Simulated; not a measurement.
# Angle-resolved view of bilayer ScCl3, part 2 of 4

How far below the vacuum do the levels of bilayer ScCl3 lie, and where along the normal do they sit?

DFT, PBEsol, plane-wave PAW, default files, scalar-relativistic (the session's first sound run).

So far, ionisation potential, upper face (eV): step 3 (relaxing the atoms) 8.14.

## Step 4: Layer-resolved bands, DOS and potential

The main run: bands along the zone's path, each state's share in the top and middle regions, the DOS and the planar potential.

input.yaml reads:

```yaml
crystal:
  lattice:
    - [6.3840000001, 0.0, 0.0]
    - [-3.1920000001, 5.5287061779, 0.0]
    - [0.0, 0.0, 23.8425866667]
  atoms:
    - { symbol: Cl, position: [0.6967982701, 0.6668401971, 0.6794445057] }
    - { symbol: Cl, position: [-0.029958073, 0.3032017299, 0.6794445057] }
    - { symbol: Cl, position: [0.3331598029, 1.029958073, 0.6794445057] }
    - { symbol: Sc, position: [0.0, 0.0, 0.620466905] }
    - { symbol: Sc, position: [0.6666666667, 0.3333333333, 0.6205451024] }
    - { symbol: Cl, position: [-0.0285418908, 0.6662866365, 0.5619560241] }
    - { symbol: Cl, position: [0.6948285273, 1.0285418908, 0.5619560241] }
    - { symbol: Cl, position: [0.3337133635, 0.3051714727, 0.5619560241] }
    - { symbol: Cl, position: [1.0285418908, 0.3337133635, 0.4380439759] }
    - { symbol: Cl, position: [0.3051714727, -0.0285418908, 0.4380439759] }
    - { symbol: Cl, position: [0.6662866365, 0.6948285273, 0.4380439759] }
    - { symbol: Sc, position: [0.3333333333, 0.6666666667, 0.3794548976] }
    - { symbol: Sc, position: [0.0, 0.0, 0.379533095] }
    - { symbol: Cl, position: [0.3032017299, 0.3331598029, 0.3205554943] }
    - { symbol: Cl, position: [1.029958073, 0.6967982701, 0.3205554943] }
    - { symbol: Cl, position: [0.6668401971, -0.029958073, 0.3205554943] }
kpoints:
  mp_grid: { grid: [6, 6, 1] }
scf:
  occupations: { method: fermi_dirac, width: 0.02 }
  n_extra_bands: 22
hamiltonian:
  xc: pbesol
  pseudopotentials: { kind: paw }
output:
  forces: true
  write_potential: true
  volumetric_format: []
  dos:
    projected: true
    de: 0.05
    e_range: [-30, 12]
    method: { smearing: { sigma: 0.12, scheme: gaussian } }
  eigenstates:
    kpoints:
      - [0.33333333, 0.33333333, 0.0]
      - [0.3125, 0.3125, 0.0]
      - [0.29166667, 0.29166667, 0.0]
      - [0.27083333, 0.27083333, 0.0]
      - [0.25, 0.25, 0.0]
      - [0.22916667, 0.22916667, 0.0]
      # [... 30 more points ...]
      - [0.375, 0.25, 0.0]
      - [0.35416667, 0.29166667, 0.0]
    e_range: [-8.0, 6.0]
    unfold:
      supercell_matrix: [[1, 0, 0], [0, 1, 0], [0, 0, 1]]
      layers:
        axis: 3
        edges: [0.152788, 0.408788, 0.411805, 0.588195, 0.591249, 0.84721]
```

On the command line:

```console
$ dft run input.yaml --threads 8 --pin off --max-ram 20480MiB --backend cpu --events-out ev --progress --plain --runs-dir out
```

Numbers of over 12 decimals in the logs are rounded to 6 here.

The program printed:

```text
[...]
Crystal: 16 atoms, lattice volume = 841.530 Å³
Basis set: ecut = 420 eV, 16507 PW (Γ), exchange–correlation on 90×90×320 points (8 copies of the dense FFT grid, shifted against one another)
Bands: 86, of which v1, the nominal top of the filled ones, is band 64 counted from 1 (63 counted from 0)
Symmetry: 6 space group operations
[...]
k-points: 8 of 36
[...]
SCF iter   1: F=—  HF=-21209.291411 eV  |F-HF|=—  |Δ(HF+E_count)|=         —  Δρ=2.97e-3  dr2=1.40e-1  ethr=1.77e-3  ⟨swp⟩=7.0  Hψ=2930  notcnv=0  defer=6
[...]
SCF iter   8: F=-21209.260845 eV  HF=-21209.260845 eV  |F-HF|=2.71e-9  |Δ(HF+E_count)|=   1.03e-9  Δρ=8.62e-7  dr2=1.00e-8  ethr=7.81e-11  ⟨swp⟩=20.9  Hψ=5234  notcnv=0
SCF 1 converged in 8 iterations: F = -21209.260845 eV  dr2 = 1.00e-8
[...]
SCF converged after 8 iterations
Free energy (F): -21209.260845 eV
[...]
Internal energy: -21209.260845 eV  (E = F + TS)
E sigma→0 (E₀):  -21209.260845 eV
Fermi energy:    -1.358427 eV
[...]
--- Forces (eV/Å), atoms counted from 1 ---
  atom   1  Cl     0.00729214     0.00007801     0.03166470
  atom   2  Cl    -0.00357851    -0.00635419     0.03166470
  atom   3  Cl    -0.00371363     0.00627618     0.03166470
  atom   4  Sc    -0.00000000    -0.00000000     0.04519868
  atom   5  Sc    -0.00000000     0.00000000     0.04955424
  atom   6  Cl    -0.00186109     0.00118158     0.00881681
  atom   7  Cl     0.00195382     0.00102096     0.00881681
  atom   8  Cl    -0.00009273    -0.00220254     0.00881681
  atom   9  Cl     0.00186109    -0.00118158    -0.00881681
  atom  10  Cl    -0.00195382    -0.00102096    -0.00881681
  atom  11  Cl     0.00009273     0.00220254    -0.00881681
  atom  12  Sc     0.00000000    -0.00000000    -0.04955424
  atom  13  Sc     0.00000000     0.00000000    -0.04519868
  atom  14  Cl    -0.00729214    -0.00007801    -0.03166470
  atom  15  Cl     0.00357851     0.00635419    -0.03166470
  atom  16  Cl     0.00371363    -0.00627618    -0.03166470
  max |Σ_I F_I| component: 6.94e-18 eV/Å
--- Band table (eV; the first three rows and the last of 8) ---
  k-point 0: bands = [... 60 lower, -3.3672, -3.3672, -3.3301, -3.3301, 0.9126, 0.9126, 0.9140, 0.9253, ... 18 higher]
  k-point 1: bands = [... 60 lower, -3.4861, -3.4172, -3.3685, -3.2908, 0.7834, 0.7875, 0.8290, 0.8775, ... 18 higher]
  k-point 2: bands = [... 60 lower, -3.4678, -3.4025, -3.3768, -3.3148, 0.6613, 0.6688, 0.6915, 0.7167, ... 18 higher]
  k-point 7: bands = [... 60 lower, -3.5228, -3.4549, -3.4549, -3.4266, 0.5748, 0.5990, 0.5990, 0.6238, ... 18 higher]
```

Elapsed: 20 s, on 8 threads of AMD EPYC 7B13 (Zen 3), shared host; peak memory 3.9 GiB; 2.5 min of CPU time.

This step gave:

| Item | Value |
| --- | --- |
| free energy | -21209.2608 eV |
| Fermi energy | -1.358 eV |
| gap on the k-mesh | 3.866 eV |
| zero of energy | valence-band maximum |
| share of occupied states in no projected shell | 0.0037 of the occupied states in the window |
| ionisation potential, upper face | 8.113 eV |
| ionisation potential, lower face | 8.113 eV |

A(k,E), total over k along the path and E. Zero: valence-band maximum.

Ten even steps from '_' (0.0 eV⁻¹) to '@' (18.0 eV⁻¹), each cell a mean:
```
####****##########****************####******************####
____________________________________________________________
------------------::::......::::::--------------------------
==++++++++++**##%%%%@@@@@@@@@@@@%%##**********++++++++++====
::::::::......________________________......::::::::::::::::
____________________________________________________________
____________________________________________________________
____________________________________________________________
____________________________________________________________
____________________________________________________________
____________________________________________________________
**********######%%%%%%%%%%%%%%%%%%##************************
@@%%%%##****####**++==========++**##%%%%%%############%%%%@@
::::==++++++==--======++==++++====----==++++******++==--::::
%%%%%%########%%%%%%##########%%%%%%%%########**####%%%%%%%%
%%########**************************************##########%%
....::::::::::------::::::::::::----::::::::::::::::::::::..
____________________________________________________________
____________________________________________________________
____________________________________________________________
____________________________________________________________
____________________________________________________________
```
Columns: k along the path (Å⁻¹) from 0 to 1.55; rows upwards: E (eV) from -5.77 to 6.03.

A(k,E), top over k along the path and E. Zero: valence-band maximum.

Values in eV⁻¹, 12 rows by 16 columns, each cell a mean:
```
3.2 3.0 3.1 3.1 3.1 3.0 3.0 3.0 3.0 3.1 3.0 2.9 3.0 3.0 2.9 3.2
3.2 3.1 3.1 3.4 3.7 4.3 4.7 4.6 4.1 3.7 3.3 3.4 3.5 3.5 3.3 3.3
1.5 1.6 1.7 1.4 1.3 0.8 0.5 0.6 1.0 1.3 1.5 1.7 1.6 1.6 1.5 1.5
0.1 0.1 0.1 0.1 0.1 0.1 0.1 0.1 0.1 0.1 0.1 0.1 0.1 0.1 0.1 0.1
0.0 0.0 0.0 0.0 0.0 0.0 0.0 0.0 0.0 0.0 0.0 0.0 0.0 0.0 0.0 0.0
0.1 0.1 0.1 0.1 0.2 0.2 0.2 0.2 0.2 0.2 0.1 0.1 0.1 0.1 0.1 0.1
4.0 3.7 3.6 3.8 3.7 3.4 3.3 3.3 3.5 3.8 3.9 3.5 3.4 3.6 3.8 4.0
2.9 3.2 3.3 3.1 3.2 3.4 3.3 3.4 3.3 3.1 3.1 3.3 3.5 3.4 3.2 2.9
3.6 3.5 3.5 3.3 3.3 3.3 3.2 3.2 3.3 3.2 3.2 3.4 3.4 3.5 3.4 3.7
0.1 0.1 0.2 0.3 0.3 0.3 0.3 0.3 0.3 0.3 0.3 0.3 0.3 0.2 0.1 0.1
0.0 0.0 0.0 0.0 0.0 0.0 0.0 0.0 0.0 0.0 0.0 0.0 0.0 0.0 0.0 0.0
0.0 0.0 0.0 0.0 0.0 0.0 0.0 0.0 0.0 0.0 0.0 0.0 0.0 0.0 0.0 0.0
```
Columns: k along the path (Å⁻¹) from 0 to 1.55; rows upwards: E (eV) from -5.77 to 6.03.

A(k,E), middle over k along the path and E. Zero: valence-band maximum.

Ten even steps from '_' (0.0 eV⁻¹) to '@' (6.9 eV⁻¹), each cell a mean:
```
::::::::::::::::::::::::::::::::::::::::::::::::::::::::::::
____________________________________________________________
......____......__________________..........................
............::::::::------------::::::::::::................
..________________________________________________________..
____________________________________________________________
____________________________________________________________
____________________________________________________________
____________________________________________________________
____________________________________________________________
____________________________________________________________
****######%%%%%%@@@@@@@@@@@@@@@@%%######****##**######******
@@@@%%####**####**++============**##%%@@%%##########%%%%@@@@
::--==++++++----======++====++====------==++******++==--::::
########****############****############************########
%%%%########********############************############%%%%
::::::--::::------------::::--------------::::::::::::::::::
____________________________________________________________
____________________________________________________________
____________________________________________________________
____________________________________________________________
____________________________________________________________
```
Columns: k along the path (Å⁻¹) from 0 to 1.55; rows upwards: E (eV) from -5.77 to 6.03.

Peaks of A(k,E) at the labelled points: for each region the eleven nearest the zero at most, each over 6 % of that point's highest, and the highest may be left out; weight and spread sum the levels within three half widths or 0.3 eV, so near peaks share levels. Peaks of the spectral function, the first 40 of 99 rows:

| point | weight on | E (eV) | A (1/eV) | weight near the peak | rms spread of levels (eV) |
| --- | --- | --- | --- | --- | --- |
| K | total | -2.47 | 13.87 | 7 | 0.103 |
| K | total | -2.37 | 21.33 | 9 | 0.182 |
| K | total | -2.09 | 20.7 | 9 | 0.201 |
| K | total | -1.83 | 18.18 | 11 | 0.169 |
| K | total | -1.69 | 26.67 | 8 | 0.099 |
| K | total | -1.07 | 14.46 | 5 | 0.12 |
| K | total | -0.83 | 21.24 | 8 | 0.171 |
| K | total | -0.65 | 19.38 | 10 | 0.143 |
| K | total | -0.49 | 27.46 | 10 | 0.135 |
| K | total | -0.31 | 18.77 | 11 | 0.152 |
| K | total | -0.17 | 21.96 | 7 | 0.104 |
| K | top | -2.37 | 4.493 | 2.456 | 0.2 |
| K | top | -2.09 | 7.647 | 2.844 | 0.18 |
| K | top | -1.93 | 5.005 | 3.666 | 0.168 |
| K | top | -1.85 | 6.315 | 3.666 | 0.168 |
| K | top | -1.69 | 7.64 | 2.526 | 0.103 |
| K | top | -1.07 | 4.342 | 1.438 | 0.12 |
| K | top | -0.83 | 5.981 | 2.38 | 0.174 |
| K | top | -0.65 | 5.908 | 2.893 | 0.14 |
| K | top | -0.49 | 7.895 | 2.87 | 0.136 |
| K | top | -0.31 | 5.098 | 3.127 | 0.155 |
| K | top | -0.17 | 6.348 | 1.915 | 0.101 |
| K | middle | -2.57 | 7.981 | 3.434 | 0.104 |
| K | middle | -2.35 | 11.95 | 4.129 | 0.167 |
| K | middle | -2.09 | 5.212 | 3.187 | 0.206 |
| K | middle | -1.83 | 5.401 | 3.525 | 0.162 |
| K | middle | -1.67 | 11.03 | 2.83 | 0.083 |
| K | middle | -1.07 | 5.531 | 2.052 | 0.118 |
| K | middle | -0.83 | 9.017 | 3.131 | 0.166 |
| K | middle | -0.65 | 7.312 | 4.09 | 0.148 |
| K | middle | -0.49 | 11.33 | 4.126 | 0.133 |
| K | middle | -0.33 | 8.282 | 4.582 | 0.147 |
| K | middle | -0.17 | 8.881 | 3.053 | 0.107 |
| Γ | total | -2.77 | 14.76 | 3 | 0.042 |
| Γ | total | -2.21 | 23.48 | 9 | 0.11 |
| Γ | total | -2.03 | 28.37 | 11 | 0.172 |
| Γ | total | -1.69 | 24.88 | 6 | 0.065 |
| Γ | total | -1.03 | 26.25 | 6 | 0.063 |
| Γ | total | -0.73 | 8.659 | 5 | 0.222 |
| Γ | total | -0.55 | 9.875 | 5 | 0.174 |

The DOS has structure finer than the step of the table below, so its rows give means over 1 eV, whole bins alone (the curve runs from -28.0 to 6.96 eV). Peaks (eV: height): total -26.4: 99.1, -12.7: 69.1, -0.2: 40.0, 5.9: 47.8; Cl 3p -2.0: 28.5, -0.2: 38.8, 5.9: 9.47; Cl 3s -12.7: 65.3; Sc 3d -1.7: 5.29, 4.0: 23.1, 4.4: 27.0, 5.9: 34.1; Sc 4s -13.2: 2.06, -2.8: 1.52.

* holds the states left over by the projection beside any projected weight of its own. Table of DOS by E, zero at the valence-band maximum; means over each step; values in states/eV/cell:

| E (eV) | total | Cl 3p | Cl 3s | Sc 3d | Sc 4s | Sc 4p* | Sc 3p |
| --- | --- | --- | --- | --- | --- | --- | --- |
| -27 | 5.85 | 0.0521 | 0.0269 | 0.00163 | 0.00280 | 0 | 5.77 |
| -26 | 18.1 | 0.156 | 0.0648 | 0.00473 | 0.00848 | 0 | 17.9 |
| -25 | 0 | 0 | 0 | 0 | 0 | 0 | 0 |
| -24 | 0 | 0 | 0 | 0 | 0 | 0 | 0 |
| -23 | 0 | 0 | 0 | 0 | 0 | 0 | 0 |
| -22 | 0 | 0 | 0 | 0 | 0 | 0 | 0 |
| -21 | 0 | 0 | 0 | 0 | 0 | 0 | 0 |
| -20 | 0 | 0 | 0 | 0 | 0 | 0 | 0 |
| -19 | 0 | 0 | 0 | 0 | 0 | 0 | 0 |
| -18 | 0 | 0 | 0 | 0 | 0 | 0 | 0 |
| -17 | 0 | 0 | 0 | 0 | 0 | 0 | 0 |
| -16 | 0 | 0 | 0 | 0 | 0 | 0 | 0 |
| -15 | 0 | 0 | 0 | 0 | 0 | 0 | 0 |
| -14 | 0.166 | 8.0e-4 | 0.129 | 3.0e-4 | 0.0356 | 1.7e-4 | 0 |
| -13 | 23.4 | 0.0930 | 21.5 | 0.779 | 0.913 | 0.114 | 0 |
| -12 | 0.392 | 0.00112 | 0.374 | 0.0139 | 4.0e-4 | 0.00220 | 0 |
| -11 | 0 | 0 | 0 | 0 | 0 | 0 | 0 |
| -10 | 0 | 0 | 0 | 0 | 0 | 0 | 0 |
| -9 | 0 | 0 | 0 | 0 | 0 | 0 | 0 |
| -8 | 0 | 0 | 0 | 0 | 0 | 0 | 0 |
| -7 | 0 | 0 | 0 | 0 | 0 | 0 | 0 |
| -6 | 0 | 0 | 0 | 0 | 0 | 0 | 0 |
| -5 | 0 | 0 | 0 | 0 | 0 | 0 | 0 |
| -4 | 0 | 0 | 0 | 0 | 0 | 0 | 0 |
| -3 | 6.08 | 5.01 | 0.117 | 0.405 | 0.514 | 0.0388 | 0 |
| -2 | 27.5 | 23.3 | 0.212 | 3.36 | 0.236 | 0.332 | 0 |
| -1 | 21.2 | 19.4 | 0.126 | 1.42 | 0.0744 | 0.168 | 0 |
| 0 | 17.3 | 16.8 | 0.0314 | 0.388 | 0.0215 | 0.100 | 0 |
| 1 | 0 | 0 | 0 | 0 | 0 | 0 | 0 |
| 2 | 0 | 0 | 0 | 0 | 0 | 0 | 0 |
| 3 | 2.4e-4 | 0 | 0 | 2.0e-4 | 0 | 7.8e-6 | 0 |
| 4 | 17.5 | 1.82 | 0.0219 | 15.2 | 0.0675 | 0.448 | 0 |
| 5 | 6.53 | 0.634 | 0.00751 | 5.72 | 0.0390 | 0.127 | 0 |
| 6 | 15.9 | 3.12 | 0.602 | 11.4 | 0.0245 | 0.785 | 0 |

This run's widths, added to any smearing of the DOS itself: Gaussian 0.3 eV, Lorentzian 0.2 eV plus 0.08 an eV of depth. Table of intensity by binding energy, zero at the valence-band maximum; values in % of the maximum within 13 eV:

| binding energy (eV) | 21.2 eV | 150 eV | 1486.7 eV | 5950 eV | 9251.7 eV |
| --- | --- | --- | --- | --- | --- |
| -1 | 3.11 | 3.29 | 2.51 | 0.855 | 0.646 |
| 0 | 60.7 | 60.5 | 43.2 | 11.6 | 7.66 |
| 1 | 72.9 | 74.7 | 51.1 | 14.5 | 9.91 |
| 2 | 84.2 | 88.0 | 57.2 | 16.4 | 11.4 |
| 3 | 20.8 | 21.8 | 16.1 | 5.76 | 4.49 |
| 4 | 2.73 | 3.12 | 2.66 | 1.20 | 1.02 |
| 5 | 1.15 | 1.55 | 1.68 | 0.994 | 0.905 |
| 6 | 0.646 | 1.13 | 1.56 | 1.11 | 1.04 |
| 7 | 0.418 | 1.03 | 1.75 | 1.40 | 1.35 |
| 8 | 0.294 | 1.12 | 2.25 | 1.93 | 1.89 |
| 9 | 0.218 | 1.44 | 3.26 | 2.97 | 2.93 |
| 10 | 0.169 | 2.24 | 5.54 | 5.25 | 5.21 |
| 11 | 0.134 | 4.65 | 12.2 | 11.9 | 11.8 |
| 12 | - | 16.0 | 43.2 | 43.0 | 42.9 |
| 13 | - | 34.1 | 93.3 | 93.3 | 93.3 |
| 14 | - | 9.93 | 26.9 | 26.6 | 26.6 |
| 15 | - | 3.61 | 9.32 | 8.88 | 8.81 |
| 16 | - | 2.07 | 4.96 | 4.41 | 4.33 |
| 17 | - | 1.55 | 3.41 | 2.75 | 2.64 |
| 18 | - | 1.40 | 2.82 | 1.99 | 1.86 |
| 19 | - | 1.45 | 2.70 | 1.65 | 1.48 |
| 20 | - | 1.67 | 2.93 | 1.53 | 1.31 |
| 21 | - | 2.11 | 3.55 | 1.62 | 1.31 |
| 22 | - | 2.94 | 4.79 | 1.95 | 1.50 |
| 23 | - | 4.55 | 7.28 | 2.74 | 2.01 |
| 24 | - | 8.10 | 12.8 | 4.56 | 3.25 |
| 25 | - | 17.2 | 27.1 | 9.37 | 6.55 |
| 26 | - | 37.2 | 58.4 | 19.9 | 13.8 |
| 27 | - | 33.8 | 53.1 | 18.1 | 12.6 |
| 28 | - | 11.8 | 18.5 | 6.36 | 4.42 |

Maxima picked by a test of local sharpness, so broad peaks and shoulders can be missing; peaks within 0.45 eV of a curve's cut are left out. Valence peaks, by row:

| photon energy (eV) | binding energy (eV) | height (% of the maximum within 13 eV) | main shell | its share (%) |
| --- | --- | --- | --- | --- |
| 21.2 | 1.918 | 85.83 | Cl 3p | 89.4 |
| 21.2 | 0.3176 | 100 | Cl 3p | 97.4 |
| 150 | 26.42 | 41.78 | Sc 3p | 99.06 |
| 150 | 12.82 | 36.67 | Cl 3s | 93.56 |
| 150 | 1.918 | 89.86 | Cl 3p | 84.37 |
| 150 | 0.3176 | 100 | Cl 3p | 95.78 |
| 1487 | 26.42 | 65.54 | Sc 3p | 99.04 |
| 1487 | 12.82 | 100 | Cl 3s | 98.65 |
| 1487 | 1.918 | 57.99 | Cl 3p | 93.92 |
| 1487 | 0.3176 | 70.87 | Cl 3p | 97.83 |
| 5950 | 26.42 | 22.35 | Sc 3p | 97.7 |
| 5950 | 12.82 | 100 | Cl 3s | 99.12 |
| 5950 | 1.918 | 16.52 | Cl 3p | 85.14 |
| 5950 | 0.3176 | 19.07 | Cl 3p | 93.92 |
| 9252 | 26.42 | 15.47 | Sc 3p | 96.76 |
| 9252 | 12.82 | 100 | Cl 3s | 99.16 |
| 9252 | 1.968 | 11.41 | Cl 3p | 78.48 |
| 9252 | 0.3676 | 12.6 | Cl 3p | 90.53 |

From the valence-band maximum. Table of planar mean, electrostatic potential by z:

| z (Å) | planar mean, electrostatic potential (eV) |
| --- | --- |
| 0.0 | 8.11 |
| 0.5 | 8.11 |
| 1.0 | 8.11 |
| 1.5 | 8.11 |
| 2.0 | 8.11 |
| 2.5 | 8.11 |
| 3.0 | 8.11 |
| 3.5 | 8.11 |
| 4.0 | 8.11 |
| 4.5 | 8.11 |
| 5.0 | 8.11 |
| 5.5 | 8.09 |
| 6.0 | 7.97 |
| 6.5 | 7.30 |
| 7.0 | 3.53 |
| 7.5 | -2.41 |
| 8.0 | -2.23 |
| 8.5 | -0.191 |
| 9.0 | -2.67 |
| 9.5 | -0.723 |
| 10.0 | -1.80 |
| 10.5 | -2.91 |
| 11.0 | 2.24 |
| 11.5 | 6.95 |
| 12.0 | 7.58 |
| 12.5 | 6.19 |
| 13.0 | 0.0540 |
| 13.5 | -3.18 |
| 14.0 | -0.777 |
| 14.5 | -1.68 |
| 15.0 | -2.15 |
| 15.5 | -0.198 |
| 16.0 | -2.94 |
| 16.5 | -1.06 |
| 17.0 | 5.44 |
| 17.5 | 7.64 |
| 18.0 | 8.03 |
| 18.5 | 8.10 |
| 19.0 | 8.11 |
| 19.5 | 8.11 |
| 20.0 | 8.11 |
| 20.5 | 8.11 |
| 21.0 | 8.11 |
| 21.5 | 8.11 |
| 22.0 | 8.11 |
| 22.5 | 8.11 |
| 23.0 | 8.11 |
| 23.5 | 8.11 |

(Continued in part 3 of 4.)

[Logs are printed without paths, hosts, clocks, repeated set-up lines and the standing remarks that a program may print on its own settings, such as how far it seeks lower states.]

[Hosts, paths, dates, database ids (printed as entryN), source tags and the programs' standing remarks are cut or masked in the printed files.]

[Maps of the electrostatic potential energy from the program leave out the sawtooth potential of an applied field or a dipole correction, so their vacuum need not be flat; work functions include it.]
